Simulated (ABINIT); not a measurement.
## Zero-point renormalisation of the gap of SiC (scaled on purpose to 1.08 of the tabulated volume) by perturbation theory

How far do phonons shift the band edges of SiC (scaled on purpose to 1.08 of the tabulated volume), and how fast does the sum over wavevectors converge?

Calculated with ABINIT 10.8.3; DFT PBE, scalar-relativistic, plane waves, PseudoDojo norm-conserving pseudopotentials.

This is a report of a sequence of runs, with most program output left out.

## Step 1: Set-up

The structure is cubic, space group F-43m (No. 216). Conventional cell: a = 4.471 Å, b = 4.471 Å, c = 4.471 Å, α = 90.00°, β = 90.00°, γ = 90.00°. Nearest to Si lie 4 C at 1.94 Å. Nearest to C lie 4 Si at 1.94 Å. Farther neighbours are not listed.

## Step 2: Ground state

The ground state, with its potential written out for the Sternheimer part of the self-energy.

File gs.abi:

```
# ground state
tolvrs 1.0d-16
prtden 1
prtwf 1

# basis, mesh and filling
ecut 41.0
ngkpt 8 8 8
nshiftk 1
shiftk 0.0 0.0 0.0
istwfk *1
occopt 1
nband 4
nstep 100
diemac 9.0
prtebands 0
prtgsr 0

# cell and atoms
acell 3*1.0 Angstrom
rprim 
    -2.235622553 0.0 2.235622553
    0.0 2.235622553 2.235622553
    -2.235622553 2.235622553 0.0
ntypat 2
znucl 14 6
natom 2
typat 1 2
xred 
    0.0 0.0 0.0
    0.25 0.25 0.25
pp_dirpath "./pseudo"
pseudos "Si.upf, C.upf"

prtpot 1
```

Started as:

```
OMP_NUM_THREADS=1 mpirun -n 5 abinit gs.abi > gs.log
```

The job ended after 7.9 s (5 MPI ranks of Intel Xeon at 2.80GHz (Skylake/Cascade Lake), shared host; peak memory 0.08 GiB).

This step gave:

```
free energy     : -279.4109 eV
volume per atom : 11.17 Å³
pressure        : -11.64 GPa
```

The run ends at a pressure of -11.64 GPa.

## Step 3: Linear response on the coarse mesh

Phonons and first-order potentials on the 4×4×4 mesh, with the field response for the long-range dipole terms.

File dfpt.abi:

```
ndtset 9

# common to the responses
getwfk_filepath "gso_WFK"
nqpt 1
kptopt 3
rfphon 1
rfatpol 1 2
rfdir 1 1 1
tolvrs 1.0d-08
prtpot 1
prtwf 0
prepgkk 0

# d/dk
qpt1 0.0 0.0 0.0
kptopt1 2
rfphon1 0
rfelfd1 2
iscf1 -3
tolvrs1 0.0
tolwfr1 1.0d-18
prtwf1 1
prtpot1 0

# zone centre: displacements and field
qpt2 0.0 0.0 0.0
kptopt2 2
rfelfd2 3
getddk2 1

# the other wavevectors
qpt3 0.25 0.0 0.0
qpt4 0.5 0.0 0.0
qpt5 0.25 0.25 0.0
qpt6 0.5 0.25 0.0
qpt7 -0.25 0.25 0.0
qpt8 0.5 0.5 0.0
qpt9 -0.25 0.5 0.25
getwfq_filepath3 "gso_WFK"
getwfq_filepath4 "gso_WFK"
getwfq_filepath5 "gso_WFK"
getwfq_filepath6 "gso_WFK"
getwfq_filepath7 "gso_WFK"
getwfq_filepath8 "gso_WFK"
getwfq_filepath9 "gso_WFK"

# basis, mesh and filling
ecut 41.0
ngkpt 8 8 8
nshiftk 1
shiftk 0.0 0.0 0.0
istwfk *1
occopt 1
nband 4
nstep 100
diemac 9.0
prtebands 0
prtgsr 0

# cell and atoms
acell 3*1.0 Angstrom
rprim 
    -2.235622553 0.0 2.235622553
    0.0 2.235622553 2.235622553
    -2.235622553 2.235622553 0.0
ntypat 2
znucl 14 6
natom 2
typat 1 2
xred 
    0.0 0.0 0.0
    0.25 0.25 0.25
pp_dirpath "./pseudo"
pseudos "Si.upf, C.upf"
```

Started as:

```
OMP_NUM_THREADS=1 mpirun -n 5 abinit dfpt.abi > dfpt.log
```

It took 26 min on 5 MPI ranks; peak memory 0.14 GiB; 2.2 h of CPU time.

ε∞:

```
7.30 0.00 0.00
0.00 7.30 0.00
0.00 0.00 7.30
```

The ε∞ is isotropic, 7.30.

## Step 4: Bands for the sum, k-mesh 4×4×4

The sum over wavevectors needs wavefunctions at k + q, with a few empty bands.

File nscf4_14.abi:

```
# bands on the mesh of the sum
iscf -2
getden_filepath "gso_DEN"
tolwfr 1.0d-16
nbdbuf 4
prtwf 1

# basis, mesh and filling
ecut 41.0
ngkpt 4 4 4
nshiftk 1
shiftk 0.0 0.0 0.0
istwfk *1
occopt 1
nband 18
nstep 100
diemac 9.0
prtebands 0
prtgsr 0

# cell and atoms
acell 3*1.0 Angstrom
rprim 
    -2.235622553 0.0 2.235622553
    0.0 2.235622553 2.235622553
    -2.235622553 2.235622553 0.0
ntypat 2
znucl 14 6
natom 2
typat 1 2
xred 
    0.0 0.0 0.0
    0.25 0.25 0.25
pp_dirpath "./pseudo"
pseudos "Si.upf, C.upf"
```

Started as:

```
OMP_NUM_THREADS=1 mpirun -n 5 abinit nscf4_14.abi > nscf4_14.log
```

It took 4.6 s on 5 MPI ranks; peak memory 0.07 GiB.

This step gave:

* gap on the mesh of this run: 1.427 eV

## Step 5: Self-energy, k-mesh 4×4×4, fine mesh 4×4×4

The Fan–Migdal and Debye–Waller terms at the band edges. High empty bands enter by the Sternheimer equation, and the divergence of polar coupling at the zone centre is integrated analytically.

File eph_q4.abi:

```
# electron-phonon self-energy
optdriver 7
eph_task 4
getddb_filepath "merged_DDB"
getdvdb_filepath "merged_DVDB"
getwfk_filepath "nscf4_14o_WFK"
getpot_filepath "gso_POT"
ddb_ngqpt 4 4 4
eph_ngqpt_fine 4 4 4
eph_stern 1
eph_intmeth 1
zcut 0.01 eV
tmesh 0.0 100.0 9
gw_qprange 0
symsigma 1
eph_frohl_ntheta 12
nfreqsp 241
freqspmax 2.4 eV
prtphdos 0
mixprec 1
boxcutmin 1.1
tolwfr 1.0d-14

# basis, mesh and filling
ecut 41.0
ngkpt 4 4 4
nshiftk 1
shiftk 0.0 0.0 0.0
istwfk *1
occopt 1
nband 14
nstep 100
diemac 9.0
prtebands 0
prtgsr 0

# cell and atoms
acell 3*1.0 Angstrom
rprim 
    -2.235622553 0.0 2.235622553
    0.0 2.235622553 2.235622553
    -2.235622553 2.235622553 0.0
ntypat 2
znucl 14 6
natom 2
typat 1 2
xred 
    0.0 0.0 0.0
    0.25 0.25 0.25
pp_dirpath "./pseudo"
pseudos "Si.upf, C.upf"
```

File mrgddb.in:

```
merged_DDB
merged
8
dfpto_DS2_DDB
dfpto_DS3_DDB
dfpto_DS4_DDB
dfpto_DS5_DDB
dfpto_DS6_DDB
dfpto_DS7_DDB
dfpto_DS8_DDB
dfpto_DS9_DDB
```

File mrgdv.in:

```
merged_DVDB
merged
28
dfpto_DS2_POT1
dfpto_DS2_POT4
dfpto_DS3_POT1
dfpto_DS3_POT2
dfpto_DS3_POT4
dfpto_DS3_POT5
dfpto_DS4_POT1
dfpto_DS4_POT2
dfpto_DS4_POT4
dfpto_DS4_POT5
dfpto_DS5_POT1
dfpto_DS5_POT4
dfpto_DS6_POT1
dfpto_DS6_POT2
dfpto_DS6_POT3
dfpto_DS6_POT4
dfpto_DS6_POT5
dfpto_DS6_POT6
dfpto_DS7_POT1
dfpto_DS7_POT3
dfpto_DS7_POT4
dfpto_DS7_POT6
dfpto_DS8_POT1
dfpto_DS8_POT4
dfpto_DS9_POT1
dfpto_DS9_POT2
dfpto_DS9_POT4
dfpto_DS9_POT5
```

Started as:

```
OMP_NUM_THREADS=1 mpirun -n 5 abinit eph_q4.abi > eph_q4.log
```

Run time: 4.2 s. Hardware: 5 MPI ranks; peak memory 0.08 GiB.

Bands 1 to 4 are filled; E_QP and Z are left blank where the level sits near a pole and the linearised equation fails. Self energy, by row:

| T (K) | k1 | k2 | k3 | band | E_KS (eV) | E_QP (eV) | E_QP - E_KS (eV) | Re Sigma(E_KS) (eV) | Im Sigma(E_KS) (eV) | Z | Fan-Migdal (eV) | Debye-Waller (eV) |
| --- | --- | --- | --- | --- | --- | --- | --- | --- | --- | --- | --- | --- |
| 0 | 0 | 0 | 0 | 2 | 6.09 | 6.194 | 0.104 | 0.136 | -0.001 | 0.767 | -1.34 | 1.476 |
| 0 | 0 | 0 | 0 | 3 | 6.09 | 6.194 | 0.104 | 0.136 | -0.001 | 0.767 | -1.34 | 1.476 |
| 0 | 0 | 0 | 0 | 4 | 6.09 | 6.194 | 0.104 | 0.136 | -0.001 | 0.767 | -1.34 | 1.476 |
| 0 | 0 | 0 | 0 | 5 | 11.42 | - | - | -0.005 | -0.165 | - | -0.285 | 0.28 |
| 300 | 0 | 0 | 0 | 2 | 6.09 | 6.201 | 0.111 | 0.148 | -0.001 | 0.751 | -1.719 | 1.867 |
| 300 | 0 | 0 | 0 | 3 | 6.09 | 6.201 | 0.111 | 0.148 | -0.001 | 0.751 | -1.719 | 1.867 |
| 300 | 0 | 0 | 0 | 4 | 6.09 | 6.201 | 0.111 | 0.148 | -0.001 | 0.751 | -1.719 | 1.867 |
| 300 | 0 | 0 | 0 | 5 | 11.42 | - | - | 0.031 | -0.199 | - | -0.327 | 0.357 |
| 600 | 0 | 0 | 0 | 2 | 6.09 | 6.217 | 0.127 | 0.185 | -0.001 | 0.685 | -2.677 | 2.862 |
| 600 | 0 | 0 | 0 | 3 | 6.09 | 6.217 | 0.127 | 0.185 | -0.001 | 0.685 | -2.677 | 2.862 |
| 600 | 0 | 0 | 0 | 4 | 6.09 | 6.217 | 0.127 | 0.185 | -0.001 | 0.685 | -2.677 | 2.862 |
| 600 | 0 | 0 | 0 | 5 | 11.42 | - | - | 0.121 | -0.283 | - | -0.431 | 0.552 |
| 0 | 0.5 | 0.5 | 0 | 3 | 3.051 | 3.123 | 0.072 | 0.087 | -0.002 | 0.829 | -0.815 | 0.902 |
| 0 | 0.5 | 0.5 | 0 | 4 | 3.051 | 3.123 | 0.072 | 0.087 | -0.002 | 0.829 | -0.815 | 0.902 |
| 0 | 0.5 | 0.5 | 0 | 5 | 7.517 | 7.427 | -0.09 | -0.141 | -0.006 | 0.635 | -0.213 | 0.072 |
| 300 | 0.5 | 0.5 | 0 | 3 | 3.051 | 3.128 | 0.077 | 0.095 | -0.002 | 0.809 | -1.049 | 1.144 |
| 300 | 0.5 | 0.5 | 0 | 4 | 3.051 | 3.128 | 0.077 | 0.095 | -0.002 | 0.809 | -1.049 | 1.144 |
| 300 | 0.5 | 0.5 | 0 | 5 | 7.517 | 7.427 | -0.09 | -0.148 | -0.007 | 0.606 | -0.248 | 0.1 |
| 600 | 0.5 | 0.5 | 0 | 3 | 3.051 | 3.134 | 0.083 | 0.112 | -0.003 | 0.742 | -1.647 | 1.758 |
| 600 | 0.5 | 0.5 | 0 | 4 | 3.051 | 3.134 | 0.083 | 0.112 | -0.003 | 0.742 | -1.647 | 1.758 |
| 600 | 0.5 | 0.5 | 0 | 5 | 7.517 | 7.431 | -0.086 | -0.167 | -0.01 | 0.513 | -0.331 | 0.164 |

Non-adiabatic Allen-Heine-Cardona theory, fixed cell. Table of shift of the fundamental gap, on the mass shell by temperature:

| temperature (K) | shift of the fundamental gap, on the mass shell (meV) |
| --- | --- |
| 0 | -277 |
| 100 | -277 |
| 200 | -283 |
| 300 | -296 |
| 400 | -311 |
| 500 | -331 |
| 600 | -352 |
| 700 | -374 |
| 800 | -397 |

## Step 6: The electron–phonon self-energy, k-mesh 8×8×8, fine mesh 8×8×8

A denser mesh for the sum, with the potentials interpolated from the coarse one.

eph_q8.abi, as its differences from eph_q4.abi of step 5:

```diff
@@ -5,6 +5,6 @@
 getdvdb_filepath "merged_DVDB"
-getwfk_filepath "nscf4_14o_WFK"
+getwfk_filepath "nscf8_14o_WFK"
 getpot_filepath "gso_POT"
 ddb_ngqpt 4 4 4
-eph_ngqpt_fine 4 4 4
+eph_ngqpt_fine 8 8 8
 eph_stern 1
@@ -25,3 +25,3 @@
 ecut 41.0
-ngkpt 4 4 4
+ngkpt 8 8 8
 nshiftk 1
```

Started as:

```
OMP_NUM_THREADS=1 mpirun -n 5 abinit eph_q8.abi > eph_q8.log
```

Run time: 8.3 s. Hardware: 5 MPI ranks; peak memory 0.11 GiB.

Bands 1 to 4 are filled; E_QP and Z are left blank where the level sits near a pole and the linearised equation fails. Self energy, by row:

```
T (K)   k1   k2  k3  band  E_KS (eV)  E_QP (eV)  E_QP - E_KS (eV)  Re Sigma(E_KS) (eV)  Im Sigma(E_KS) (eV)      Z  Fan-Migdal (eV)  Debye-Waller (eV)
    0    0    0   0     2       6.09      6.188             0.098                0.113               -0.001   0.86           -1.393              1.506
    0    0    0   0     3       6.09      6.188             0.098                0.113               -0.001   0.86           -1.393              1.506
    0    0    0   0     4       6.09      6.188             0.098                0.113               -0.001   0.86           -1.393              1.506
    0    0    0   0     5      11.42          -                 -               -0.098               -0.055      -           -0.384              0.286
  300    0    0   0     2       6.09      6.197             0.106                0.129               -0.002  0.828           -1.853              1.981
  300    0    0   0     3       6.09      6.197             0.106                0.129               -0.002  0.828           -1.853              1.981
  300    0    0   0     4       6.09      6.197             0.106                0.129               -0.002  0.828           -1.853              1.981
  300    0    0   0     5      11.42          -                 -               -0.097               -0.103      -           -0.477               0.38
  600    0    0   0     2       6.09      6.217             0.127                0.178               -0.004  0.715           -2.909              3.087
  600    0    0   0     3       6.09      6.217             0.127                0.178               -0.004  0.715           -2.909              3.087
  600    0    0   0     4       6.09      6.217             0.127                0.178               -0.004  0.715           -2.909              3.087
  600    0    0   0     5      11.42      11.36            -0.058               -0.087               -0.204  0.663           -0.683              0.596
    0  0.5  0.5   0     3      3.051      3.057             0.006                0.006               -0.054  0.965           -0.914               0.92
    0  0.5  0.5   0     4      3.051      3.057             0.006                0.006               -0.054  0.965           -0.914               0.92
    0  0.5  0.5   0     5      7.517      7.445            -0.072                -0.08               -0.001  0.906           -0.154              0.074
  300  0.5  0.5   0     3      3.051      3.056             0.005                0.006               -0.057  0.865           -1.209              1.215
  300  0.5  0.5   0     4      3.051      3.056             0.005                0.006               -0.057  0.865           -1.209              1.215
  300  0.5  0.5   0     5      7.517      7.438            -0.079               -0.088               -0.001  0.893           -0.195              0.107
  600  0.5  0.5   0     3      3.051      3.054             0.004                0.005                -0.07  0.698           -1.892              1.897
  600  0.5  0.5   0     4      3.051      3.054             0.004                0.005                -0.07  0.698           -1.892              1.897
  600  0.5  0.5   0     5      7.517      7.421            -0.096               -0.113               -0.002  0.848           -0.291              0.178
```

Non-adiabatic Allen-Heine-Cardona theory, fixed cell. The shift of the fundamental gap, on the mass shell by temperature:

```csv
temperature (K),"shift of the fundamental gap, on the mass shell (meV)"
0,-193
100,-194
200,-202
300,-217
400,-237
500,-263
600,-291
700,-320
800,-350
```

On the mass shell the zero-point shift moves by +84 meV from the mesh before.

## Step 7: The electron–phonon self-energy, k-mesh 16×16×16, fine mesh 16×16×16

eph_q16.abi, as its differences from eph_q8.abi of step 6:

```diff
@@ -5,6 +5,6 @@
 getdvdb_filepath "merged_DVDB"
-getwfk_filepath "nscf8_14o_WFK"
+getwfk_filepath "nscf16_14o_WFK"
 getpot_filepath "gso_POT"
 ddb_ngqpt 4 4 4
-eph_ngqpt_fine 8 8 8
+eph_ngqpt_fine 16 16 16
 eph_stern 1
@@ -25,3 +25,3 @@
 ecut 41.0
-ngkpt 8 8 8
+ngkpt 16 16 16
 nshiftk 1
```

Started as:

```
OMP_NUM_THREADS=1 mpirun -n 5 abinit eph_q16.abi > eph_q16.log
```

Elapsed: 32 s, on 5 MPI ranks; peak memory 0.16 GiB.

Bands 1 to 4 are filled; E_QP and Z are left blank where the level sits near a pole and the linearised equation fails. Self energy, by row:

| T (K) | k1 | k2 | k3 | band | E_KS (eV) | E_QP (eV) | E_QP - E_KS (eV) | Re Sigma(E_KS) (eV) | Im Sigma(E_KS) (eV) | Z | Fan-Migdal (eV) | Debye-Waller (eV) |
| --- | --- | --- | --- | --- | --- | --- | --- | --- | --- | --- | --- | --- |
| 0 | 0 | 0 | 0 | 2 | 6.09 | 6.178 | 0.088 | 0.107 | -0.002 | 0.826 | -1.408 | 1.515 |
| 0 | 0 | 0 | 0 | 3 | 6.09 | 6.178 | 0.088 | 0.107 | -0.002 | 0.826 | -1.408 | 1.515 |
| 0 | 0 | 0 | 0 | 4 | 6.09 | 6.178 | 0.088 | 0.107 | -0.002 | 0.826 | -1.408 | 1.515 |
| 0 | 0 | 0 | 0 | 5 | 11.42 | - | - | -0.075 | -0.091 | - | -0.363 | 0.287 |
| 300 | 0 | 0 | 0 | 2 | 6.09 | 6.187 | 0.097 | 0.123 | -0.004 | 0.788 | -1.925 | 2.048 |
| 300 | 0 | 0 | 0 | 3 | 6.09 | 6.187 | 0.097 | 0.123 | -0.004 | 0.788 | -1.925 | 2.048 |
| 300 | 0 | 0 | 0 | 4 | 6.09 | 6.187 | 0.097 | 0.123 | -0.004 | 0.788 | -1.925 | 2.048 |
| 300 | 0 | 0 | 0 | 5 | 11.42 | - | - | -0.089 | -0.115 | - | -0.482 | 0.393 |
| 600 | 0 | 0 | 0 | 2 | 6.09 | 6.212 | 0.121 | 0.171 | -0.011 | 0.711 | -3.049 | 3.22 |
| 600 | 0 | 0 | 0 | 3 | 6.09 | 6.212 | 0.121 | 0.171 | -0.011 | 0.711 | -3.049 | 3.22 |
| 600 | 0 | 0 | 0 | 4 | 6.09 | 6.212 | 0.121 | 0.171 | -0.011 | 0.711 | -3.049 | 3.22 |
| 600 | 0 | 0 | 0 | 5 | 11.42 | - | - | -0.122 | -0.174 | - | -0.743 | 0.622 |
| 0 | 0.5 | 0.5 | 0 | 3 | 3.051 | 3.063 | 0.012 | 0.023 | -0.069 | 0.527 | -0.902 | 0.926 |
| 0 | 0.5 | 0.5 | 0 | 4 | 3.051 | 3.063 | 0.012 | 0.023 | -0.069 | 0.527 | -0.902 | 0.926 |
| 0 | 0.5 | 0.5 | 0 | 5 | 7.517 | 7.455 | -0.062 | -0.066 | -0.001 | 0.938 | -0.14 | 0.074 |
| 300 | 0.5 | 0.5 | 0 | 3 | 3.051 | 3.063 | 0.012 | 0.023 | -0.078 | 0.51 | -1.233 | 1.256 |
| 300 | 0.5 | 0.5 | 0 | 4 | 3.051 | 3.063 | 0.012 | 0.023 | -0.078 | 0.51 | -1.233 | 1.256 |
| 300 | 0.5 | 0.5 | 0 | 5 | 7.517 | 7.448 | -0.069 | -0.075 | -0.001 | 0.925 | -0.186 | 0.111 |
| 600 | 0.5 | 0.5 | 0 | 3 | 3.051 | - | - | 0.025 | -0.109 | - | -1.954 | 1.979 |
| 600 | 0.5 | 0.5 | 0 | 4 | 3.051 | - | - | 0.025 | -0.109 | - | -1.954 | 1.979 |
| 600 | 0.5 | 0.5 | 0 | 5 | 7.517 | 7.426 | -0.091 | -0.104 | -0.001 | 0.877 | -0.29 | 0.186 |

Non-adiabatic Allen-Heine-Cardona theory, fixed cell. Shift of the fundamental gap, on the mass shell against temperature:

```csv
temperature (K),"shift of the fundamental gap, on the mass shell (meV)"
0,-173
100,-174
200,-182
300,-198
400,-220
500,-246
600,-275
700,-305
800,-336
```

On the mass shell the zero-point shift moves by +20 meV from the mesh before.

## Step 8: Bands for the sum, k-mesh 24×24×24

Against step 4, at the same geometry, the k-mesh changes.

nscf24_14.abi, as its differences from nscf4_14.abi of step 4:

```diff
@@ -9,3 +9,3 @@
 ecut 41.0
-ngkpt 4 4 4
+ngkpt 24 24 24
 nshiftk 1
```

The mesh is denser.

Started as:

```
OMP_NUM_THREADS=1 mpirun -n 5 abinit nscf24_14.abi > nscf24_14.log
```

Run time: 2 min. Hardware: 5 MPI ranks; peak memory 0.12 GiB; 10 min of CPU time.

## Step 9: Self-energy, k-mesh 24×24×24, fine mesh 24×24×24

eph_q24.abi, as its differences from eph_q16.abi of step 7:

```diff
@@ -5,6 +5,6 @@
 getdvdb_filepath "merged_DVDB"
-getwfk_filepath "nscf16_14o_WFK"
+getwfk_filepath "nscf24_14o_WFK"
 getpot_filepath "gso_POT"
 ddb_ngqpt 4 4 4
-eph_ngqpt_fine 16 16 16
+eph_ngqpt_fine 24 24 24
 eph_stern 1
@@ -25,3 +25,3 @@
 ecut 41.0
-ngkpt 16 16 16
+ngkpt 24 24 24
 nshiftk 1
```

Started as:

```
OMP_NUM_THREADS=1 mpirun -n 5 abinit eph_q24.abi > eph_q24.log
```

Elapsed: 81 s, on 5 MPI ranks; peak memory 0.27 GiB; 6.7 min of CPU time.

Bands 1 to 4 are filled; E_QP and Z are left blank where the level sits near a pole and the linearised equation fails. Self energy, by row:

```
T (K)   k1   k2  k3  band  E_KS (eV)  E_QP (eV)  E_QP - E_KS (eV)  Re Sigma(E_KS) (eV)  Im Sigma(E_KS) (eV)      Z  Fan-Migdal (eV)  Debye-Waller (eV)
    0    0    0   0     2       6.09      6.175             0.085                0.106               -0.002  0.806           -1.411              1.516
    0    0    0   0     3       6.09      6.175             0.085                0.106               -0.002  0.806           -1.411              1.516
    0    0    0   0     4       6.09      6.175             0.085                0.106               -0.002  0.806           -1.411              1.516
    0    0    0   0     5      11.42          -                 -               -0.083               -0.088      -           -0.371              0.288
  300    0    0   0     2       6.09      6.188             0.098                0.122               -0.005  0.803           -1.949              2.071
  300    0    0   0     3       6.09      6.188             0.098                0.122               -0.005  0.803           -1.949              2.071
  300    0    0   0     4       6.09      6.188             0.098                0.122               -0.005  0.803           -1.949              2.071
  300    0    0   0     5      11.42          -                 -               -0.103               -0.116      -             -0.5              0.397
  600    0    0   0     2       6.09      6.233             0.143                0.169               -0.017  0.843           -3.096              3.265
  600    0    0   0     3       6.09      6.233             0.143                0.169               -0.017  0.843           -3.096              3.265
  600    0    0   0     4       6.09      6.233             0.143                0.169               -0.017  0.843           -3.096              3.265
  600    0    0   0     5      11.42      11.33             -0.09               -0.146               -0.192  0.619           -0.776               0.63
    0  0.5  0.5   0     3      3.051          -                 -                0.032               -0.081      -           -0.895              0.927
    0  0.5  0.5   0     4      3.051          -                 -                0.032               -0.081      -           -0.895              0.927
    0  0.5  0.5   0     5      7.517      7.458            -0.059               -0.064               -0.001  0.923           -0.138              0.074
  300  0.5  0.5   0     3      3.051          -                 -                0.033               -0.098      -           -1.237               1.27
  300  0.5  0.5   0     4      3.051          -                 -                0.033               -0.098      -           -1.237               1.27
  300  0.5  0.5   0     5      7.517       7.45            -0.067               -0.074               -0.002  0.904           -0.186              0.113
  600  0.5  0.5   0     3      3.051          -                 -                0.034               -0.146      -           -1.972              2.007
  600  0.5  0.5   0     4      3.051          -                 -                0.034               -0.146      -           -1.972              2.007
  600  0.5  0.5   0     5      7.517      7.432            -0.085               -0.109               -0.007  0.784           -0.297              0.189
```

Non-adiabatic Allen-Heine-Cardona theory, fixed cell. Table of shift of the fundamental gap, on the mass shell by temperature:

| temperature (K) | shift of the fundamental gap, on the mass shell (meV) |
| --- | --- |
| 0 | -170 |
| 100 | -171 |
| 200 | -179 |
| 300 | -196 |
| 400 | -220 |
| 500 | -247 |
| 600 | -278 |
| 700 | -311 |
| 800 | -345 |

On the mass shell the zero-point shift moves by +3 meV from the mesh before.

[end of part 1 of 2]

[Launcher and loader lines and one remark on files are left out of these logs.]

[Logs are printed without paths, hosts, clocks, repeated set-up lines and the standing remarks that a program may print on its own settings, such as how far it seeks lower states.]

[Hosts, paths, dates, database ids (printed as entryN), source tags and the programs' standing remarks are cut or masked in the printed files.]
